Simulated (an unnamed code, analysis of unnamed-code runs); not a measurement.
# Capture and optical transitions at N3V in C (Fd-3m) (0/−1), part 3 of 3

Aim: the energy curves of two charge states of N3V in C (Fd-3m) along the line between their structures, and what follows for transitions and capture. Model: a cell of 64 host atoms with 1 site emptied and 3 N put on sites of the host, both states relaxed beforehand.

unnamed code; plane-wave PAW DFT, PBE; two charge states of a defect supercell on the line between their minima, with what follows for optical transitions and capture.

So far. Step 7 (The coupling): The largest couplings of the defect level to single states of the window: v7 (-4.82 eV) 0.21, v4 (-3.02 eV) 0.12, c6 (+2.08 eV) 0.062, c1 (+1.68 eV) 0.022, c4 (+1.98 eV) 2.5e-4. Step 8 (Masses of the carriers): Second differences of the edge levels at 0.03 Å⁻¹, averaged as inverse masses over directions and degenerate bands, give 0.40 mₑ for electrons and 0.34 mₑ for holes (no spin–orbit coupling). They enter the Sommerfeld factor and the thermal velocity alone.

### 9. Capture of an electron, charge 0 to −1

Level of this step: capture-carriers on PBE curves and coupling: multiphonon capture in one effective mode (unnamed code).

The curves, the energy released (gap less level) and the coupling give the rate of capture by emission of many phonons. The lines are broadened by 0.8 of the final state's quantum from a parabola through all points (the command fits its own curves, starred points included); the degeneracy counts equivalent final structures from the two point groups.

The input, cc0.electron.yaml:

```yaml
curves:
  runs:
    initial: [cc0.q0_M1.lm1.run, cc0.q0_M1.lm0.5.run, cc0.q0_M1.l0.run, cc0.q0_M1.l0.25.run, cc0.q0_M1.l0.5.run, cc0.q0_M1.l0.75.run, cc0.q0_M1.l1.run, cc0.q0_M1.l1.5.run, cc0.q0_M1.l2.run]
    final: [cc0.qm1.lm1.run, cc0.qm1.lm0.5.run, cc0.qm1.l0.run, cc0.qm1.l0.25.run, cc0.qm1.l0.5.run, cc0.qm1.l0.75.run, cc0.qm1.l1.run, cc0.qm1.l1.5.run, cc0.qm1.l2.run]
energy_released: "1.262 eV"
coupling: 0.0221
coupling_at: initial
degeneracy: 1
carrier:
  effective_mass: 0.399
  charge_ratio: 0
  epsilon: 5.85
temperatures: [77, 100, 200, 250, 300, 350]
broadening: "80.2 meV"
```

Launch:

```bash
dft capture-carriers cc0.electron.yaml
```

What it wrote:

```text
initial          Q = 0.2692 u^1/2 Å, phonon energy 0.10302 eV, fitted to 0.00054 eV r.m.s.
final            Q = 0.0018 u^1/2 Å, phonon energy 0.10027 eV, fitted to 0.00097 eV r.m.s.
crossing         Q = 2.7236 u^1/2 Å, 7.6478 eV over the initial minimum, past the computed points
off the line     0.0005 u^1/2 Å at the most
volume           364.47 Å^3
   T (K)   rate (1/s)   Sommerfeld   C (cm^3/s)     σ (cm^2)
    77.0     7.7376e3     1.0000e0   2.8202e-18   3.0106e-25
   100.0     7.7381e3     1.0000e0   2.8203e-18   2.6420e-25
   200.0     7.9108e3     1.0000e0   2.8833e-18   1.9098e-25
   250.0     8.3264e3     1.0000e0   3.0347e-18   1.7980e-25
   300.0     9.1118e3     1.0000e0   3.3210e-18   1.7961e-25
   350.0     1.0349e4     1.0000e0   3.7718e-18   1.8886e-25
note: cc0.q0_M1.l1.run: stability_check_not_made
note: cc0.qm1.l0.run: the other state has another charge; in a polar crystal, type polar_host for the relaxation beyond the cell
```

The job ended after 0.43 s (4 threads of Arm Neoverse V2, shared host).

The same call with one choice changed, at 300 K:

| change | C (cm³/s) | ratio to the first |
| --- | --- | --- |
| none | 3.32e-18 | 1 |
| the coupling taken at the final minimum (wrong on purpose) | 4.34e-18 | 1.3 |
| 1.162 eV released, off the level's value on purpose (wrong on purpose) | 4.59e-17 | 14 |

### 10. Capture of a hole, charge −1 to 0

The curves, the energy released (the level) and the coupling give the rate of capture by emission of many phonons. The lines are broadened by 0.8 of the final state's quantum from a parabola through all points (the command fits its own curves, starred points included); the degeneracy counts equivalent final structures from the two point groups.

The input, cc0.hole.yaml:

```yaml
curves:
  runs:
    initial: [cc0.qm1.lm1.run, cc0.qm1.lm0.5.run, cc0.qm1.l0.run, cc0.qm1.l0.25.run, cc0.qm1.l0.5.run, cc0.qm1.l0.75.run, cc0.qm1.l1.run, cc0.qm1.l1.5.run, cc0.qm1.l2.run]
    final: [cc0.q0_M1.lm1.run, cc0.q0_M1.lm0.5.run, cc0.q0_M1.l0.run, cc0.q0_M1.l0.25.run, cc0.q0_M1.l0.5.run, cc0.q0_M1.l0.75.run, cc0.q0_M1.l1.run, cc0.q0_M1.l1.5.run, cc0.q0_M1.l2.run]
energy_released: "2.865 eV"
coupling: 0.125
coupling_at: final
degeneracy: 1
carrier:
  effective_mass: 0.345
  charge_ratio: -1
  epsilon: 5.85
temperatures: [100, 300, 350, 400, 500, 700]
broadening: "82.5 meV"
```

Launch:

```bash
dft capture-carriers cc0.hole.yaml
```

What it wrote:

```text
initial          Q = 0.2659 u^1/2 Å, phonon energy 0.10027 eV, fitted to 0.00097 eV r.m.s.
final            Q = -0.0015 u^1/2 Å, phonon energy 0.10302 eV, fitted to 0.00054 eV r.m.s.
[...]
off the line     0.0005 u^1/2 Å at the most
volume           364.47 Å^3
   T (K)   rate (1/s)   Sommerfeld   C (cm^3/s)     σ (cm^2)
   100.0   5.3244e-11     2.8285e1   5.4891e-31   4.7814e-38
   300.0   9.1042e-11     1.6331e1   5.4191e-31   2.7253e-38
   350.0   1.3640e-10     1.5121e1   7.5172e-31   3.5001e-38
   400.0   2.2442e-10     1.4145e1   1.1570e-30   5.0389e-38
   500.0   7.3930e-10     1.2653e1   3.4095e-30   1.3282e-37
   700.0    1.1481e-8     1.0699e1   4.4771e-29   1.4740e-36
note: cc0.q0_M1.l1.run: stability_check_not_made
note: cc0.q0_M1.l1.run: the other state has another charge; in a polar crystal, type polar_host for the relaxation beyond the cell
```

Run time: 0.47 s. Hardware: 4 threads.

The same call with one choice changed, at 300 K:

| change | C (cm³/s) | ratio to the first |
| --- | --- | --- |
| none | 5.42e-31 | 1 |
| 2.765 eV released, off the level's value on purpose (wrong on purpose) | 8.18e-30 | 15 |
| the coupling taken at the initial minimum (wrong on purpose) | 4.56e-31 | 0.84 |

### 11. What came out

| Property | Result |
| --- | --- |
| level (0/minus 1) above the valence top | 2.86 eV |
| ΔQ | 0.27 amu½ Å |
| relaxation energy of charge 0 | 0.09 eV |
| relaxation energy of charge minus 1 | 0.09 eV |
| effective phonon of charge minus 1 | 100 meV |
| Huang–Rhys factor of charge minus 1 | 0.9 |
| vertical level, 0 to minus 1 | 3.07 eV above the valence top |
| vertical level, minus 1 to 0 | 2.83 eV above the valence top |
| coupling to the filled band states v4 | 0.12 eV amu⁻½ Å⁻¹ |
| coupling to the empty band states c1 | 0.022 eV amu⁻½ Å⁻¹ |

A change of charge 0/−1 moves the atoms by ΔQ = 0.27 amu½ Å and the cell's lattice takes up 0.09 eV (charge 0) and 0.09 eV (charge −1). From the lower to the upper state's minimum the largest moves are 0.02 to 0.03 Å, by 4 C atoms, 1.7 to 2.5 Å from the defect's centre. From the cell's curves alone, an electron falling from the conduction bottom emits at 1.17 eV, and lifting it back takes 1.35 eV. For 0 to −1, the corrected one-particle levels (2.49 and 3.68 eV) miss the vertical level from total energies (3.07 eV) by up to 0.61 eV; PBE's curvature in the occupation and the error of the finite-size corrections both go into that miss. For −1 to 0, the corrected one-particle levels (3.40 and 2.30 eV) miss the vertical level from total energies (2.83 eV) by up to 0.57 eV; PBE's curvature in the occupation and the error of the finite-size corrections both go into that miss. At the zone centre alone the level lies at 2.92 eV, against 2.86 eV on the finer mesh; the vertical levels belong to the first, so they are off by about as much. The coupling rests on steps that leave one state or are long against ΔQ, so it and any rate from it are rough. Capture of an electron releases 1.26 eV; the fitted curves cross only beyond the computed points, and C is 3.3e-18 cm³/s at 300 K: below radiative capture (about 1e-13 cm³/s). Capture of a hole releases 2.87 eV; the fitted curves cross only beyond the computed points, and C is 5.4e-31 cm³/s at 300 K: below radiative capture (about 1e-13 cm³/s). The band states that the cell holds at the zone centre lie 0.54 eV farther apart than the gap, either because an edge doesn't fold onto this point or because the defect and the small cell push them apart; a coupling or rate may be that of a state off the edge. One coordinate stands for all modes. Where the curves cross high up or not at all, a rate falls steeply with the energy released, so the functional's gap error can move it by orders of magnitude. The runs told in this session's steps took 3.1 min of wall time together, on 4 threads. Keep in mind: sampling at the zone centre alone can move energies of charged and open-shell states by tenths of an eV or more in cells of this size; the images are only 7.1 Å apart; PBE makes the gap too small and tends to spread out bound carriers.

[Logs are printed without paths, hosts, clocks, repeated set-up lines and the standing remarks that a program may print on its own settings, such as how far it seeks lower states.]

[Hosts, paths, dates, database ids (printed as entryN), source tags and the programs' standing remarks are cut or masked in the printed files.]

[For some hosts the program warned that the k-mesh of the response run may be too coarse for force constants and the static dielectric constant; such warnings are not shown here.]
